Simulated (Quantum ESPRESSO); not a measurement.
# Magnetic state of BaMn2As2 from several starts

Aim: find out which collinear order of BaMn2As2 costs least.

Method: PBE; plane waves with GBRV 1.5 PBE potentials, no spin-orbit coupling, in Quantum ESPRESSO 7.5.

Experimental background.

“Pressure Induced Metallization of BaMn2As2” (2011, arxiv:1110.4969) quotes from earlier work for BaMn2As2, tetragonal ThCr2Si2-type (bulk crystal): moment (local ordered moment per Mn) about 3.88 μB [literature value quoted in the introduction, from another sample].

Report form: the programs' logs are mostly left out.

## Step 1: Set-up

Symmetry: I4/mmm, No. 139, tetragonal system. The conventional cell has a = 4.264 Å, b = 4.264 Å, c = 13.381 Å, α = 90.00°, β = 90.00°, γ = 90.00°. Nearest to Ba lie 8 As at 3.54 Å. Nearest to Mn lie 4 As at 2.61 Å. As has 4 Mn at 2.61 Å and 4 Ba at 3.54 Å nearest. Farther neighbours are not listed.

Structure file:

```
CELL_PARAMETERS angstrom
-2.13184 2.13184 6.69049
2.13184 -2.13184 6.69049
2.13184 2.13184 -6.69049
ATOMIC_POSITIONS crystal
Ba 0.00000 0.00000 0.00000
Mn 0.75000 0.25000 0.50000
Mn 0.25000 0.75000 0.50000
As 0.63808 0.63808 0.00000
As 0.36192 0.36192 0.00000
```

The cell comes from Materials Project 2023-11-01, a database of computed structures, and need not be the stable phase.

## Step 2: Run 1, typed as ferro ++

The signs are those of the starting moments on the seeded atoms, the atoms that are given a moment.

ASE passes magmoms on as starting_magnetization. pw.x reads values of 1 or more as Bohr magnetons; where all are smaller, it reads them as fractions of the valence charge.

pw.py

```python
from ase import Atoms
from ase.calculators.espresso import Espresso, EspressoProfile

atoms = Atoms(['Ba', 'Mn', 'Mn', 'As', 'As'],
    cell=[[-2.13183975, 2.13183975, 6.69048552],
         [2.13183975, -2.13183975, 6.69048552],
         [2.13183975, 2.13183975, -6.69048552]],
    scaled_positions=[[0.0, 0.0, 0.0],
         [0.75, 0.25, 0.5],
         [0.25, 0.75, 0.5],
         [0.63807672, 0.63807672, 0.0],
         [0.36192328, 0.36192328, 0.0]],
    pbc=True,
    magmoms=[0.0, 3.5, 3.5, 0.0, 0.0])
input_data = {
    'control': {'calculation': 'scf', 'prefix': 'pwscf', 'outdir': './tmp', 'disk_io': 'nowf'},
    'system': {'ecutwfc': 40.0, 'ecutrho': 280.0, 'nbnd': 38, 'occupations': 'smearing', 'smearing': 'fd', 'degauss': 0.00999582, 'nspin': 2},
    'electrons': {'conv_thr': 1e-08, 'electron_maxstep': 150, 'mixing_beta': 0.3},
}
atoms.calc = Espresso(
    profile=EspressoProfile(command='mpirun -n 4 pw.x -nk 4', pseudo_dir='pseudo'),
    pseudopotentials={'As': 'as_pbe_v1.uspp.F.UPF', 'Mn': 'mn_pbe_v1.5.uspp.F.UPF', 'Ba': 'ba_pbe_v1.uspp.F.UPF'},
    input_data=input_data,
    kpts=(10, 10, 10),
    koffset=(0, 0, 0))
atoms.get_potential_energy()
energy = atoms.calc.results['free_energy']
print(f'free energy: {energy:.6f} eV')
print('site moments (muB):', atoms.get_magnetic_moments().round(3))
```

The run is started by

```
$ OMP_NUM_THREADS=1 python3 pw.py > pw.log
```

It took 7.1 min on 4 MPI ranks of Arm Neoverse V1, shared host; peak memory 1.3 GiB.

Spin moment in the atom's sphere by atom:

```tsv
atom	spin moment in the atom's sphere (μB)
Ba1	0.05
Mn2	3.62
Mn3	3.62
As4	-0.07
As5	-0.07
```

Numbers from this step:

```
smearing term TS       : 0.2615 eV
magnetization          : 7.787 μB
absolute magnetization : 8.197 μB
final state            : ferromagnetic
```

## Step 3: Run 2, typed as antiferro +−

Edit pw.py of step 2 so:

```diff
@@ -13,6 +13,6 @@
     pbc=True,
-    magmoms=[0.0, 3.5, 3.5, 0.0, 0.0])
+    magmoms=[0.0, 3.5, -3.5, 0.0, 0.0])
 input_data = {
     'control': {'calculation': 'scf', 'prefix': 'pwscf', 'outdir': './tmp', 'disk_io': 'nowf'},
-    'system': {'ecutwfc': 40.0, 'ecutrho': 280.0, 'nbnd': 38, 'occupations': 'smearing', 'smearing': 'fd', 'degauss': 0.00999582, 'nspin': 2},
+    'system': {'ecutwfc': 40.0, 'ecutrho': 280.0, 'nbnd': 34, 'occupations': 'smearing', 'smearing': 'fd', 'degauss': 0.00999582, 'nspin': 2},
     'electrons': {'conv_thr': 1e-08, 'electron_maxstep': 150, 'mixing_beta': 0.3},
```

espresso.pwi

```
&CONTROL
   calculation      = 'scf'
   outdir           = './tmp'
   prefix           = 'pwscf'
   disk_io          = 'nowf'
   pseudo_dir       = 'pseudo'
/
&SYSTEM
   nbnd             = 34
   ecutwfc          = 40.0
   ecutrho          = 280.0
   occupations      = 'smearing'
   degauss          = 0.00999582
   smearing         = 'fd'
   nspin            = 2
   starting_magnetization(1) = 0.0
   starting_magnetization(2) = 3.5
   starting_magnetization(3) = -3.5
   starting_magnetization(4) = 0.0
   ntyp             = 4
   nat              = 5
   ibrav            = 0
/
&ELECTRONS
   electron_maxstep = 150
   conv_thr         = 1e-08
   mixing_beta      = 0.3
/
&IONS
/
&CELL
/
&FCP
/
&RISM
/
ATOMIC_SPECIES
Ba  137.327 ba_pbe_v1.uspp.F.UPF
Mn  54.938044 mn_pbe_v1.5.uspp.F.UPF
Mn1 54.938044 mn_pbe_v1.5.uspp.F.UPF
As  74.921595 as_pbe_v1.uspp.F.UPF

K_POINTS automatic
10 10 10  0 0 0

CELL_PARAMETERS angstrom
-2.13183975000000 2.13183975000000 6.69048552000000
2.13183975000000 -2.13183975000000 6.69048552000000
2.13183975000000 2.13183975000000 -6.69048552000000

ATOMIC_POSITIONS angstrom
Ba  0.0000000000 0.0000000000 0.0000000000  
Mn  0.0000000000 2.1318397500 3.3452427600  
Mn1 2.1318397500 0.0000000000 3.3452427600  
As  -0.0000000000 0.0000000000 8.5380861116  
As  -0.0000000000 0.0000000000 4.8428849284
```

The run is started by

```
$ OMP_NUM_THREADS=1 python3 pw.py > pw.log
```

It took 6.4 min on 4 MPI ranks; peak memory 1.3 GiB; 26 min of CPU time.

Spin moment in the atom's sphere by atom:

```tsv
atom	spin moment in the atom's sphere (μB)
Ba1	0.00
Mn2	3.70
Mn3	-3.70
As4	0.00
As5	0.00
```

Read from the output:

- smearing term TS: 0.05578 eV
- magnetization: 0 μB
- absolute magnetization: 8.292 μB
- final state: antiferromagnetic

## Step 4: Start 3: no spin polarisation

Edit pw.py of step 3 so:

```diff
@@ -12,7 +12,6 @@
          [0.36192328, 0.36192328, 0.0]],
-    pbc=True,
-    magmoms=[0.0, 3.5, -3.5, 0.0, 0.0])
+    pbc=True)
 input_data = {
     'control': {'calculation': 'scf', 'prefix': 'pwscf', 'outdir': './tmp', 'disk_io': 'nowf'},
-    'system': {'ecutwfc': 40.0, 'ecutrho': 280.0, 'nbnd': 34, 'occupations': 'smearing', 'smearing': 'fd', 'degauss': 0.00999582, 'nspin': 2},
+    'system': {'ecutwfc': 40.0, 'ecutrho': 280.0, 'nbnd': 34, 'occupations': 'smearing', 'smearing': 'fd', 'degauss': 0.00999582},
     'electrons': {'conv_thr': 1e-08, 'electron_maxstep': 150, 'mixing_beta': 0.3},
@@ -28,2 +27 @@
 print(f'free energy: {energy:.6f} eV')
-print('site moments (muB):', atoms.get_magnetic_moments().round(3))
```

The run is started by

```
$ OMP_NUM_THREADS=1 python3 pw.py > pw.log
```

Elapsed: 3.2 min, on 4 MPI ranks; peak memory 0.86 GiB.

Numbers from this step:

| Property | Result |
| --- | --- |
| smearing term TS | 0.5428 eV |
| final state | non-magnetic (no spin polarisation) |

## Step 5: What a mistake does

One input was spoiled on purpose, to see how the program answers.

pw.in

```
&CONTROL
  calculation = 'scf'
  prefix = 'pwscf'
  outdir = './tmp'
  pseudo_dir = './pseudo'
  disk_io = 'nowf'
/
&SYSTEM
  ibrav = 0
  nat = 5
  ntyp = 3
  ecutwfc = 40
  ecutrho = 280
  nbnd = 38
  occupations = 'smearing'
  smearing = 'fd'
  degauss = 0.00999582
  nspin = 2
  starting_magnetization(1) = 0
  starting_magnetization(2) = 0.2333
  starting_magnetization(3) = 0
/
&ELECTRONS
  conv_thr = 1d-08
  electron_maxstep = 4
  mixing_beta = 0.3
/
ATOMIC_SPECIES
Ba    137.3270 ba_pbe_v1.uspp.F.UPF
Mn     54.9380 mn_pbe_v1.5.uspp.F.UPF
As     74.9216 as_pbe_v1.uspp.F.UPF
CELL_PARAMETERS angstrom
  -2.1318397545    2.1318397545    6.6904855244
   2.1318397545   -2.1318397545    6.6904855244
   2.1318397545    2.1318397545   -6.6904855244
ATOMIC_POSITIONS crystal
Ba      0.0000000000    0.0000000000    0.0000000000
Mn      0.7500000000    0.2500000000    0.5000000000
Mn      0.2500000000    0.7500000000    0.5000000000
As      0.6380767200    0.6380767200    0.0000000000
As      0.3619232800    0.3619232800    0.0000000000
K_POINTS automatic
10 10 10 0 0 0
```

The run is started by

```
$ OMP_NUM_THREADS=1 mpirun -n 4 pw.x -nk 4 -in pw.in > pw.out
```

The job ended after 1.9 min (4 MPI ranks; peak memory 0.99 GiB).

Residual by cycle:

cycle, log10 residual and a bar from the least value:
```
        1        1.3 ##########################
        2        1.6 ##############################
        3        0.1 ###########
        4       -0.7
```

The run stopped without converging, so none of its numbers is a property of the system.

After 4 cycles the residual stands at 0.18. The cap of 4 cycles in the input ended the loop.

The fault put into the input: too few SCF iterations.

## Step 6: Ranking

An order is kept where moments of 0.15 μB or more survive with the typed signs; meshes match where a doubled cell samples the same k points as the first cell.

Orders:

```tsv
start	final state	typed order kept	energy over the lowest (meV a seeded atom)	largest site moment (μB)	net moment (μB a cell of the first run)	mesh matched	CPU time (s)
ferro ++	ferromagnetic	yes	334.1	3.617	7.787	yes	1692
antiferro +-	antiferromagnetic	yes	0	3.704	0	yes	1534
no spin polarisation	non-magnetic	-	1160	0	0	yes	756.5
```

## Step 7: Results

* lowest state found: antiferromagnetic (from antiferro +-)
* largest site moment: 3.70 μB
* next state with moments: ferromagnetic, 334 meV a seeded atom higher
* state without moments: 1160 meV a seeded atom higher

**Reading.** The smearing terms TS of the orders run from 28 to 131 meV a seeded atom, so the differences would change at a smaller width: an order with a larger TS is lowered more by the smearing. This is the lowest of 3 collinear or spinless starts, no proof of the ground state. A computed site moment is spin alone and hangs on the region that is counted: the program's spheres do not touch and miss the tail of the moment. Measured moments hold any orbital part as well, and belong to the order of the sample, which need not be the order of this run. Energies are free energies at an electronic temperature of 1580 K, which lowers moments and differences where the moments are itinerant.

Calculation against experiment:

| quantity | measured | in the sphere |
| --- | --- | --- |
| moment (Mn) (μB) | 3.88 | 3.70 (-4.5 %) |

Measured values from arxiv:1110.4969 (2011).

Verdict: The moment is off by -4.5 %. No cell relaxation is part of this session.

[Logs and program files are shortened in this print: banners, set-up blocks, solver, clock and traceback lines can be left out without a mark of their own.]

[Logs are printed without paths, hosts, clocks, repeated set-up lines and the standing remarks that a program may print on its own settings, such as how far it seeks lower states.]

[Hosts, paths, dates, database ids (printed as entryN), source tags and the programs' standing remarks are cut or masked in the printed files.]

[Where a cell is said to come from a database of computed structures, the database is the Materials Project.]
